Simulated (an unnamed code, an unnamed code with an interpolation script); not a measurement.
**G0W0 band structure of Na3P (P6_3/mmc)**

Aim: the G0W0 bands of Na3P (P6_3/mmc) along the symmetry lines, with the gap off the mesh.

Program: the unnamed code. Level of theory: LDA, Wannier functions and G0W0, plane waves, PAW. Results are calculated unless marked as measured.

Report form: the programs' logs are mostly left out.

### Step 1. Starting point

Symmetry: P6_3/mmc, No. 194, hexagonal system. The conventional cell has a = 4.980 Å, b = 4.980 Å, c = 8.797 Å, α = 90.00°, β = 90.00°, γ = 120.00°. Nearest to Na lie 3 P at 2.88 Å and 6 Na at 3.23 Å. Na has 4 P at 2.93 to 3.23 Å and 7 Na at 2.94 to 3.23 Å nearest. Nearest to P lie 11 Na at 2.88 to 3.23 Å. Farther neighbours are not listed.

The cell and positions come from the Crystallography Open Database and are kept as given unless a step says otherwise.

### Step 2. LDA bands

Levels along a band path, at the cheap level, show where the edges lie and whether the meshes to come will hold them.

This step: DFT, LDA, plane waves, PAW; PAW set soft_1.

Input file input.yaml:

```yaml
crystal:
  lattice:
    - [4.98, 0.0, 0.0]
    - [-2.49, 4.3128065108, 0.0]
    - [0.0, 0.0, 8.797]
  atoms:
    - { symbol: Na, position: [0.0, 0.0, 0.25] }
    - { symbol: Na, position: [0.0, 0.0, 0.75] }
    - { symbol: Na, position: [0.3333333333, 0.6666666667, 0.583] }
    - { symbol: Na, position: [0.6666666667, 0.3333333333, 0.083] }
    - { symbol: Na, position: [0.3333333333, 0.6666666667, 0.917] }
    - { symbol: Na, position: [0.6666666667, 0.3333333333, 0.417] }
    - { symbol: P, position: [0.3333333333, 0.6666666667, 0.25] }
    - { symbol: P, position: [0.6666666667, 0.3333333333, 0.75] }
kpoints:
  mp_grid: { grid: [6, 6, 2] }
  band_path:
    path:
      - [[0.0, 0.0, 0.0], [0.5, 0.0, 0.0], [0.33333333, 0.33333333, 0.0], [0.0, 0.0, 0.0], [0.0, 0.0, 0.5], [0.5, 0.0, 0.5], [0.33333333, 0.33333333, 0.5], [0.0, 0.0, 0.5]]
      - [[0.5, 0.0, 0.5], [0.5, 0.0, 0.0]]
      - [[0.33333333, 0.33333333, 0.5], [0.33333333, 0.33333333, 0.0]]
    npoints: 10
hamiltonian:
  xc: lda
  pseudopotentials: { kind: paw, paw: { folder: soft_1 }, xc_functional: pbe }
scf:
  occupations: { method: fermi_dirac, width: 0.02 }
  n_extra_bands: 100
output:
  eigenvalues: true
  forces: true
  stress: true
  fatbands: true
  write_density: true
  write_potential: true
  elf: true
  volumetric_format: npy
```

Command:

```bash
$ dft run input.yaml --threads 2 --pin off --max-ram 92160MiB --backend cuda --events-out ev --progress --plain --runs-dir out --devices 1 --max-vram 13GiB
```

It took 29 s on 1 × NVIDIA H100 80GB HBM3 (shared by 6 runs) with 2 threads of AMD EPYC 7R13 (Zen 3), shared host; peak memory 1.1 GiB.

Numbers from this step:

| Quantity | Value |
| --- | --- |
| pressure | -2.046 GPa |
| filled bands | 32 |
| gap | 0.3318 eV |
| valence top at | Γ |
| conduction bottom at | Γ |
| least direct gap | 0.3318 eV |

The gap is direct, at Γ.

Electrostatic potential energy in the ac plane at fractional y = 0.333, with atoms of Na and P within 0.2 Å of it. With pseudopotentials it is smooth inside the atoms' cores, unlike the true potential.

Ten even steps from '_' (-51 eV) to '@' (7 eV), each cell a mean:
```
@@@@@@@@@@@@@@@@@@@@@@@@@@@@
@@@@@@@@@@@@@@@@@@@@@@@@@@@@
@@@@@@@@@@@@@@@@@@@@@@@@@@@@
@@@@@@@@@@@@@@@@##**##%%@@@@
@@@@@@@@@@@@@@##--..::**@@@@
@@@@@@@@@@@@@@++......==%%@@
@@@@@@@@@@@@@@**..__..++%%@@
@@@@@@@@@@@@@@%%++--++##@@@@
@@@@@@@@@@@@@@@@%%%%%%@@@@@@
@@@@@@@@@@@@@@@@@@@@@@@@@@@@
@@@@@@@@@@@@@@@@@@@@@@@@@@@@
@@@@@@@@@@@@@@@@%%%%%%@@@@@@
@@@@@@@@@@@@@@%%--..--##@@@@
@@@@@@@@@@@@@@**______++%%@@
@@@@@@@@@@@@@@##::__..**@@@@
@@@@@@@@@@@@@@%%##==**%%@@@@
@@@@@@@@@@@@@@@@@@%%@@@@@@@@
@@@@@@@@@@@@@@@@@@@@@@@@@@@@
@@@@@@@@@@@@@@@@@@@@@@@@@@@@
@@@@@@@@@@@@@@@@%%##%%@@@@@@
@@@@@@@@@@@@@@%%==..--##@@@@
@@@@@@@@@@@@@@**..____++@@@@
@@@@@@@@@@@@@@##..__..**@@@@
@@@@@@@@@@@@@@%%##++**%%@@@@
```
Columns run along a (5.0 Å; values clipped at the 3rd and 97th percentile), rows up along c (8.8 Å). Atoms in or near the plane, at fractional coordinates: Na at (0.67, 0.08), Na at (0.67, 0.42), P at (0.67, 0.75).

ELF in the ac plane at fractional y = 0.333, with atoms of Na and P within 0.2 Å of it. It is the smooth field of the valence electrons, not physical close to the nuclei.

Values, 24 rows by 14 columns, each cell a mean:
```
0.10 0.05 0.04 0.05 0.09 0.15 0.14 0.08 0.05 0.05 0.05 0.07 0.13 0.16
0.16 0.06 0.03 0.05 0.13 0.32 0.46 0.49 0.45 0.43 0.44 0.48 0.48 0.36
0.28 0.09 0.05 0.08 0.23 0.50 0.67 0.75 0.79 0.80 0.79 0.76 0.70 0.56
0.41 0.15 0.07 0.12 0.34 0.63 0.77 0.82 0.83 0.80 0.82 0.83 0.79 0.68
0.47 0.18 0.08 0.13 0.40 0.70 0.81 0.82 0.62 0.35 0.54 0.80 0.83 0.74
0.48 0.18 0.08 0.13 0.41 0.72 0.83 0.77 0.27 0.01 0.15 0.70 0.84 0.76
0.48 0.18 0.08 0.13 0.41 0.71 0.82 0.80 0.43 0.09 0.31 0.76 0.83 0.75
0.45 0.17 0.08 0.13 0.38 0.67 0.79 0.83 0.78 0.68 0.76 0.83 0.81 0.71
0.34 0.12 0.06 0.10 0.28 0.57 0.72 0.79 0.82 0.83 0.83 0.80 0.74 0.62
0.21 0.07 0.04 0.06 0.17 0.40 0.57 0.64 0.66 0.66 0.66 0.65 0.60 0.46
0.12 0.05 0.03 0.05 0.10 0.22 0.28 0.23 0.17 0.14 0.16 0.22 0.28 0.24
0.09 0.07 0.06 0.07 0.09 0.09 0.05 0.04 0.13 0.24 0.17 0.05 0.05 0.09
0.13 0.17 0.18 0.18 0.14 0.06 0.03 0.23 0.53 0.55 0.55 0.31 0.04 0.05
0.24 0.36 0.39 0.37 0.28 0.09 0.05 0.37 0.53 0.32 0.48 0.46 0.09 0.06
0.40 0.51 0.54 0.52 0.44 0.18 0.05 0.30 0.55 0.45 0.53 0.39 0.06 0.11
0.52 0.58 0.59 0.59 0.54 0.33 0.09 0.10 0.36 0.49 0.40 0.15 0.05 0.26
0.57 0.59 0.59 0.59 0.58 0.47 0.22 0.06 0.05 0.09 0.06 0.04 0.16 0.42
0.58 0.57 0.57 0.58 0.59 0.52 0.35 0.15 0.05 0.03 0.04 0.11 0.29 0.49
0.58 0.58 0.57 0.59 0.59 0.51 0.29 0.10 0.03 0.02 0.03 0.07 0.23 0.47
0.55 0.59 0.59 0.60 0.57 0.40 0.13 0.05 0.18 0.31 0.22 0.06 0.08 0.34
0.46 0.55 0.57 0.56 0.49 0.24 0.05 0.21 0.51 0.53 0.53 0.29 0.05 0.17
0.31 0.44 0.47 0.45 0.35 0.12 0.05 0.36 0.53 0.33 0.49 0.45 0.08 0.07
0.17 0.25 0.27 0.26 0.20 0.07 0.04 0.32 0.55 0.44 0.53 0.41 0.07 0.05
0.10 0.10 0.10 0.10 0.10 0.07 0.03 0.10 0.35 0.48 0.40 0.15 0.03 0.06
```
Columns run along a (5.0 Å), rows up along c (8.8 Å). Atoms in or near the plane, at fractional coordinates: Na at (0.67, 0.08), Na at (0.67, 0.42), P at (0.67, 0.75).

### Step 3. Wannier functions (Na:3s P:3p) on 12×12×4

Localised functions give a small Hamiltonian that interpolates between mesh points at no cost.

This step: maximally localised Wannier functions, LDA, plane waves, PAW; PAW set soft_1.

input.yaml, the sections that differ from step 2:

```yaml
kpoints:
  mp_grid: { grid: [6, 6, 2] }
scf:
  occupations: { method: fixed }
  n_extra_bands: 100
output:
  wannier:
    kmesh: [12, 12, 4]
    projections: [{ species: Na, l: s, shell: 3 }, { species: P, l: p, shell: 3 }]
    minimise: true
    write_hr: true
    seedname: w
    conv_tol: 1.0e-06
    max_iter: 20000
    stability_check: false
    disentanglement:
      window: [0.5, 12.5]
      frozen_window: [0.5, 4.59]
      conv_tol: 1.0e-08
# crystal, hamiltonian: as in step 2
```

Elapsed: 37 s, on 1 × NVIDIA H100 80GB HBM3 (shared by 6 runs) with 2 threads; peak memory 2.3 GiB.

This step gave:

| Quantity | Value |
| --- | --- |
| gauge-invariant spread | 47.75 Å² |
| diagonal spread | 0.3191 Å² |
| off-diagonal spread | 4.208 Å² |
| total spread | 52.28 Å² |
| least projectability | 0.1136 |
| localisation steps | 43 |
| disentanglement steps | 801 |
| r.m.s. interpolation error | 0.001528 eV |
| r.m.s. error near the gap | 0.001494 eV |

Near the gap the model misses directly solved bands by 1.5 meV r.m.s. and by 13 meV at most in the window tested. This tests the starting bands, not the corrections carried with them.

Wannier functions, by row:

```tsv
function	x (Å)	y (Å)	z (Å)	spread (Å²)	nearest atom	distance (Å)
1	0	0	2.199	6.558	Na1	0
2	0	0	6.598	6.558	Na2	0
3	0	2.875	5.773	5.75	Na3	0.645
4	2.49	1.438	1.375	5.75	Na4	0.645
5	0	2.875	7.422	5.75	Na5	0.645
6	2.49	1.438	3.024	5.75	Na6	0.645
7	0	2.875	2.199	2.743	P7	0
8	0	2.881	2.199	2.669	P7	0.005
9	0	2.87	2.199	2.669	P7	0.005
10	2.49	1.438	6.598	2.743	P8	0
11	2.49	1.432	6.598	2.669	P8	0.005
12	2.49	1.443	6.598	2.669	P8	0.005
```

Frozen up to 1.73 eV; above it the model need not follow the bands. The electronic bands at the labelled points (eV, zero at the valence-band top):

```tsv
point	band 29	band 30	band 31	band 32	band 33	band 34	band 35	band 36
Γ	-0.13	-0.13	0.00	0.00	0.33	2.28	4.11	5.71
halfway	-1.11	-0.39	-0.22	-0.11	1.80	3.30	3.88	4.18
M	-1.13	-0.60	-0.58	-0.24	2.32	2.95	3.03	4.42
halfway	-1.04	-1.00	-0.63	-0.62	3.02	3.56	3.78	4.37
K	-1.47	-1.03	-0.78	-0.78	3.57	4.15	4.15	4.52
halfway	-1.25	-0.54	-0.32	-0.25	2.19	3.82	3.92	3.93
Γ	-0.13	-0.13	0.00	0.00	0.33	2.28	4.11	5.71
halfway	-0.11	-0.11	-0.02	-0.02	1.04	2.21	4.00	5.02
A	-0.07	-0.07	-0.07	-0.07	1.81	1.81	4.15	4.15
halfway	-0.69	-0.69	-0.26	-0.26	2.32	2.32	3.81	3.81
L	-0.58	-0.58	-0.42	-0.42	1.83	1.83	3.67	3.67
halfway	-0.96	-0.96	-0.42	-0.42	2.51	2.51	4.07	4.07
H	-1.43	-1.43	-0.38	-0.38	3.21	3.21	4.65	4.65
halfway	-0.69	-0.69	-0.44	-0.44	2.51	2.51	3.96	3.96
A	-0.07	-0.07	-0.07	-0.07	1.81	1.81	4.15	4.15
jump to L	-0.58	-0.58	-0.42	-0.42	1.83	1.83	3.67	3.67
halfway	-0.94	-0.54	-0.48	-0.30	1.68	2.26	3.67	3.80
M	-1.13	-0.60	-0.58	-0.24	2.32	2.95	3.03	4.42
jump to H	-1.43	-1.43	-0.38	-0.38	3.21	3.21	4.65	4.65
halfway	-1.60	-1.17	-0.57	-0.57	3.63	3.63	3.87	4.74
K	-1.47	-1.03	-0.78	-0.78	3.57	4.15	4.15	4.52
```

The same for Kohn-Sham, solved directly:

```tsv
point	band 29	band 30	band 31	band 32	band 33	band 34	band 35	band 36
Γ	-0.13	-0.13	0.00	0.00	0.33	2.28	4.11	4.51
M	-1.13	-0.60	-0.58	-0.24	2.06	2.29	2.61	4.31
K	-1.47	-1.03	-0.78	-0.78	1.75	3.52	4.11	4.11
Γ	-0.13	-0.13	0.00	0.00	0.33	2.28	4.11	4.51
A	-0.07	-0.07	-0.07	-0.07	1.81	1.81	4.01	4.01
L	-0.58	-0.58	-0.42	-0.42	1.75	1.75	3.62	3.62
H	-1.43	-1.43	-0.38	-0.38	2.67	2.67	2.90	2.90
A	-0.07	-0.07	-0.07	-0.07	1.81	1.81	4.01	4.01
L	-0.58	-0.58	-0.42	-0.42	1.75	1.75	3.62	3.62
M	-1.13	-0.60	-0.58	-0.24	2.06	2.29	2.61	4.31
H	-1.43	-1.43	-0.38	-0.38	2.67	2.67	2.90	2.90
K	-1.47	-1.03	-0.78	-0.78	1.75	3.52	4.11	4.11
```

### Step 4. G0W0 at every point of the mesh: 6×6×2 mesh, 788 empty bands, screening to 150 eV, PAW set soft_1 files

Now the one-shot GW correction: screening in the RPA, then the self-energy of the levels asked for.

This step: G0W0 on LDA, plane waves, PAW; PAW set soft_1.

input.yaml, the sections that differ from step 3:

```yaml
scf:
  occupations: { method: fixed }
gw:
  n_empty_bands: 788
  ecut_chi: 150.0
  qp_bands: [v6, c2]
  screening: { model: contour_deformation }
# crystal, kpoints, hamiltonian: as in step 3
# output: removed
```

Elapsed: 3.2 min, on 1 × NVIDIA H100 80GB HBM3 (shared by 6 runs) with 2 threads; peak memory 2.3 GiB; 5.3 min of CPU time.

Numbers from this step:

```yaml
bands_summed: 820
rpa_eps_infinity_on_this_mesh_eigenvalues: 18.20, 37.29, 37.29
plane_waves_in_the_screening_matrix: 761
q_points_in_the_mesh: 72
g0w0_gap_on_the_mesh: 0.8906 eV
k_of_the_valence_top: 0, 0, 0
k_of_the_conduction_bottom: 0, 0, 0
starting_gap_on_the_mesh: 0.3319 eV
z_at_the_valence_top: 0.6395
z_at_the_conduction_bottom: 0.6914
least_direct_g0w0_gap_on_the_computed_points: 0.8906 eV
```

The gap on the mesh goes from 0.33 eV to 0.89 eV, a correction of +0.56 eV. Between the two edge states, bare exchange in place of the xc potential would open the gap by 4.70 eV, and correlation takes back 4.14 eV.

### Step 5. Interpolating the corrections

A script adds the corrections, carried to the Wannier functions and back, to the LDA levels, along the path and on a 13×13×9 mesh.

```
G0W0 gap over the zone     : 0.891 eV
valence top at             : Γ
conduction bottom at       : Γ
starting gap over the zone : 0.332 eV
least direct G0W0 gap      : 0.891 eV
G0W0 gap on the mesh       : 0.8906 eV
valence width, start       : 2.213 eV
valence width, G0W0        : 2.115 eV
gap by a rigid shift       : 0.8908 eV
```

Levels solved directly plus the interpolated quasiparticle correction. Limits: finite bands, cutoff and mesh. Quasiparticle bands along the path, in eV, zero at the valence-band top of each set:

```tsv
point	band 29	band 30	band 31	band 32	band 33
Γ	-0.14	-0.14	0.00	0.00	0.89
halfway	-1.06	-0.40	-0.22	-0.12	2.27
M	-1.11	-0.59	-0.58	-0.25	2.61
halfway	-1.02	-0.98	-0.62	-0.61	2.46
K	-1.42	-1.01	-0.77	-0.77	2.28
halfway	-1.21	-0.54	-0.32	-0.25	2.61
Γ	-0.14	-0.14	0.00	0.00	0.89
halfway	-0.12	-0.12	-0.02	-0.02	1.55
A	-0.07	-0.07	-0.07	-0.07	2.36
halfway	-0.68	-0.68	-0.27	-0.27	2.79
L	-0.57	-0.57	-0.43	-0.43	2.30
halfway	-0.93	-0.93	-0.43	-0.43	2.68
H	-1.38	-1.38	-0.39	-0.39	3.21
halfway	-0.68	-0.68	-0.44	-0.44	2.92
A	-0.07	-0.07	-0.07	-0.07	2.36
jump to L	-0.57	-0.57	-0.43	-0.43	2.30
halfway	-0.94	-0.55	-0.45	-0.30	2.20
M	-1.11	-0.59	-0.58	-0.25	2.61
jump to H	-1.38	-1.38	-0.39	-0.39	3.21
halfway	-1.53	-1.14	-0.56	-0.56	2.56
K	-1.42	-1.01	-0.77	-0.77	2.28
```

The same for LDA:

```tsv
point	band 29	band 30	band 31	band 32	band 33
Γ	-0.13	-0.13	0.00	0.00	0.33
M	-1.13	-0.60	-0.58	-0.24	2.06
K	-1.47	-1.03	-0.78	-0.78	1.75
Γ	-0.13	-0.13	0.00	0.00	0.33
A	-0.07	-0.07	-0.07	-0.07	1.81
L	-0.58	-0.58	-0.42	-0.42	1.75
H	-1.43	-1.43	-0.38	-0.38	2.67
A	-0.07	-0.07	-0.07	-0.07	1.81
L	-0.58	-0.58	-0.42	-0.42	1.75
M	-1.13	-0.60	-0.58	-0.24	2.06
H	-1.43	-1.43	-0.38	-0.38	2.67
K	-1.47	-1.03	-0.78	-0.78	1.75
```

Minima of the lowest conduction band, from levels solved directly at the displaced points, plus the interpolated correction; masses are left empty at degenerate points, on flat bands and where the interpolated correction rules the curvature; G0W0 masses are rough. Conduction valleys, by row:

```tsv
point	k (reciprocal lattice)	valleys in the zone	G0W0 level above the valence top (eV)	LDA level above the valence top (eV)	G0W0 principal masses (m_e)	LDA principal masses (m_e)
Γ	0.000 0.000 0.000	1	0.891	0.332	0.112 0.122 0.122	0.062 0.062 0.073
-	-0.500 0.000 0.331	6	2.154	1.619	0.299 0.371 0.706	0.310 0.362 0.725
```

Second differences of levels solved directly at the displaced points, plus the interpolated correction, at the quasiparticle band edges; no spin-orbit coupling; left empty where the band is flat or the interpolated correction rules the curvature. Effective masses, by row:

```tsv
carrier	point	Cartesian direction	band	LDA mass (m_e)	G0W0 mass (m_e)
hole	Γ	100	32	7.119	6.857
hole	Γ	010	32	7.257	6.973
hole	Γ	001	32	5.946	5.319
hole	Γ	001	31	5.946	5.319
hole	Γ	110	32	7.229	6.953
hole	Γ	111	32	6.728	6.291
```

Corrections by starting level (eV, on the run's own energy scale, so only their differences matter):

```tsv
start	correction
-1.56	−0.32
-1.20	−0.37
-0.91	−0.38
-0.69	−0.39
-0.58	−0.39
-0.49	−0.41
-0.42	−0.41
-0.32	−0.40
-0.17	−0.40
-0.07	−0.40
0.00	−0.40
0.00	−0.40
0.33	+0.16
1.75	+0.17
2.06	+0.10
2.24	+0.15
2.48	+0.11
3.52	+0.06
```

### Step 6. HSE06 bands, for comparison

This step: DFT, HSE06, plane waves, PAW; PAW set soft_1.

Edit input.yaml of step 4 so:

```diff
@@ -16,11 +16,15 @@
   mp_grid: { grid: [6, 6, 2] }
+  band_path:
+    path:
+      - [[0.0, 0.0, 0.0], [0.5, 0.0, 0.0], [0.33333333, 0.33333333, 0.0], [0.0, 0.0, 0.0], [0.0, 0.0, 0.5], [0.5, 0.0, 0.5], [0.33333333, 0.33333333, 0.5], [0.0, 0.0, 0.5]]
+      - [[0.5, 0.0, 0.5], [0.5, 0.0, 0.0]]
+      - [[0.33333333, 0.33333333, 0.5], [0.33333333, 0.33333333, 0.0]]
+    npoints: 10
 hamiltonian:
-  xc: lda
-  pseudopotentials: { kind: paw, paw: { folder: soft_1 }, xc_functional: pbe }
+  xc: hse06
+  pseudopotentials: { kind: paw, paw: { folder: soft_1 } }
 scf:
   occupations: { method: fixed }
-gw:
-  n_empty_bands: 788
-  ecut_chi: 150.0
-  qp_bands: [v6, c2]
-  screening: { model: contour_deformation }
+  n_extra_bands: 6
+output:
+  eigenvalues: true
```

Wall time 4 min (1 × NVIDIA H100 80GB HBM3 (shared by 6 runs) with 2 threads); peak memory 1.4 GiB.

Numbers from this step:

* filled bands: 32
* gap: 1.053 eV
* valence top at: Γ
* conduction bottom at: Γ
* least direct gap: 1.053 eV

The gap stands +0.72 eV against LDA.

The electronic bands at the labelled points (eV, zero at the top of the highest nominally filled band):

```tsv
point	band 29	band 30	band 31	band 32	band 33	band 34	band 35	band 36
Γ	-0.14	-0.14	0.00	0.00	1.05	3.22	4.98	5.38
halfway	-1.14	-0.43	-0.23	-0.12	2.46	3.67	3.89	5.05
M	-1.19	-0.64	-0.61	-0.26	2.71	3.06	3.50	5.13
halfway	-1.09	-1.06	-0.66	-0.64	2.56	3.68	4.12	4.96
K	-1.55	-1.09	-0.82	-0.82	2.38	4.29	5.04	5.04
halfway	-1.31	-0.57	-0.34	-0.26	2.79	3.43	4.46	4.67
Γ	-0.14	-0.14	0.00	0.00	1.05	3.22	4.98	5.38
halfway	-0.12	-0.12	-0.02	-0.02	1.71	3.11	4.87	5.26
A	-0.07	-0.07	-0.07	-0.07	2.59	2.59	4.92	4.92
halfway	-0.72	-0.72	-0.28	-0.28	2.97	2.97	4.60	4.60
L	-0.61	-0.61	-0.47	-0.47	2.46	2.46	4.53	4.53
halfway	-1.00	-1.00	-0.46	-0.46	2.84	2.84	4.52	4.52
H	-1.51	-1.51	-0.42	-0.42	3.35	3.35	3.75	3.75
halfway	-0.73	-0.73	-0.47	-0.47	3.09	3.09	4.61	4.61
A	-0.07	-0.07	-0.07	-0.07	2.59	2.59	4.92	4.92
jump to L	-0.61	-0.61	-0.47	-0.47	2.46	2.46	4.53	4.53
halfway	-0.99	-0.59	-0.51	-0.33	2.37	2.91	4.15	4.57
M	-1.19	-0.64	-0.61	-0.26	2.71	3.06	3.50	5.13
jump to H	-1.51	-1.51	-0.42	-0.42	3.35	3.35	3.75	3.75
halfway	-1.69	-1.23	-0.60	-0.60	2.67	4.02	4.15	4.15
K	-1.55	-1.09	-0.82	-0.82	2.38	4.29	5.04	5.04
```

### Step 7. Outcome

| Property | Result |
| --- | --- |
| LDA gap | 0.33 eV |
| G0W0 gap over the zone | 0.89 eV, direct |
| least direct G0W0 gap, in the model | 0.89 eV |
| GW settings | 6×6×2 mesh, 788 empty bands, screening to 150 eV, PAW set soft_1 files |
| known limits | not at the basis limit; mesh may overstate the screening; coarse k mesh |

In words: The Wannier model follows the LDA bands to 1 meV r.m.s. near the gap. The G0W0 gap over the zone is 0.89 eV, direct, from Γ to Γ; on the mesh alone it is 0.89 eV, nearly the same. The valence width in the model goes from 2.21 eV to 2.12 eV. HSE06 gives a gap of 1.05 eV on the same path. Bands and cutoff are finite, so the gap is not at the basis limit. The miss can reach some tenths of an eV and take either sign; the mesh is an error of its own. Above the frozen window of the model the interpolated levels need not meet the computed ones, even at points of the mesh. The 6×6×2 mesh is coarse for this cell (its supercell is 18 Å along the shortest edge). The RPA ε∞ on it, from the LDA start, is 18.20 and 37.29; such meshes misread the long-range screening, most where the gap is narrow. The RPA ε∞ on this mesh reaches over 25; with a narrow direct gap a coarse mesh can overstate it, and the correction is then too small.

[Paths, hosts, dates, memory and timing lines, banners, echoed tables and standing remarks are left out of the program output.]

[Logs are printed without paths, hosts, clocks, repeated set-up lines and the standing remarks that a program may print on its own settings, such as how far it seeks lower states.]

[Runs of the session that timed out or met a known fault of the program may be left out.]

[Hosts, paths, dates, database ids (printed as entryN), source tags and the programs' standing remarks are cut or masked in the printed files.]
